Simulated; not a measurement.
In doubt: masses and optical values from hybrid runs of this build are listed as unsure, which bears on the screening that GW takes from such a start; one-shot GW on d or f shells is unsure, so the values of those runs are not to be relied on.

Rows from a G0W0 calculation on Cu2O (Cuprite) (G0W0 on PBE0, plane waves, PAW; 4×4×4 mesh, 459 empty bands, screening to 190 eV, hard PAW files), in eV. Spin-orbit coupling is left out.

The database entry behind the starting cell differs from later determinations by our own check (0.1 to 0.3 % short, probably kX units), so it need not match the best structure at ambient conditions.

| row | k | band | start | Σx | Σc at the solution | Vxc |
| --- | --- | --- | --- | --- | --- | --- |
| A | Γ | c1 | 12.570 | -28.107 | -1.990 | -30.611 |
| B | Γ | c2 | 12.974 | -6.327 | -3.476 | -9.532 |
| C | Γ | v1 | 9.807 | -40.307 | 5.310 | -35.746 |

**Question.** Give the quasiparticle energies and the shift of each level.

The quasiparticle equation reads E = start + Σx + Σc(E) − Vxc.

| row | E (eV) | shift (eV) |
| --- | --- | --- |
| A | 13.084 | +0.515 |
| B | 12.704 | −0.270 |
| C | 10.555 | +0.748 |

Limits: not at the basis limit; d shell near the gap, gap tends to lie low.

Measured cost: 65 s on 1 × NVIDIA H100 80GB HBM3 (shared by up to 3 runs) with 4 threads of AMD EPYC 7R13 (Zen 3), shared host (G0W0, PBE0, Cu2O, 6 atoms, k-mesh 4×4×4, cutoff 930 eV, 459 empty bands, screening cutoff 190 eV, contour deformation).

[Runs of the session that timed out or met a known fault of the program may be left out.]

[Cells called generated may have been cut or substituted from an entry of the Crystallography Open Database or the Materials Project.]

[Hosts, paths, dates, database ids (printed as entryN), source tags and the programs' standing remarks are cut or masked in the printed files.]
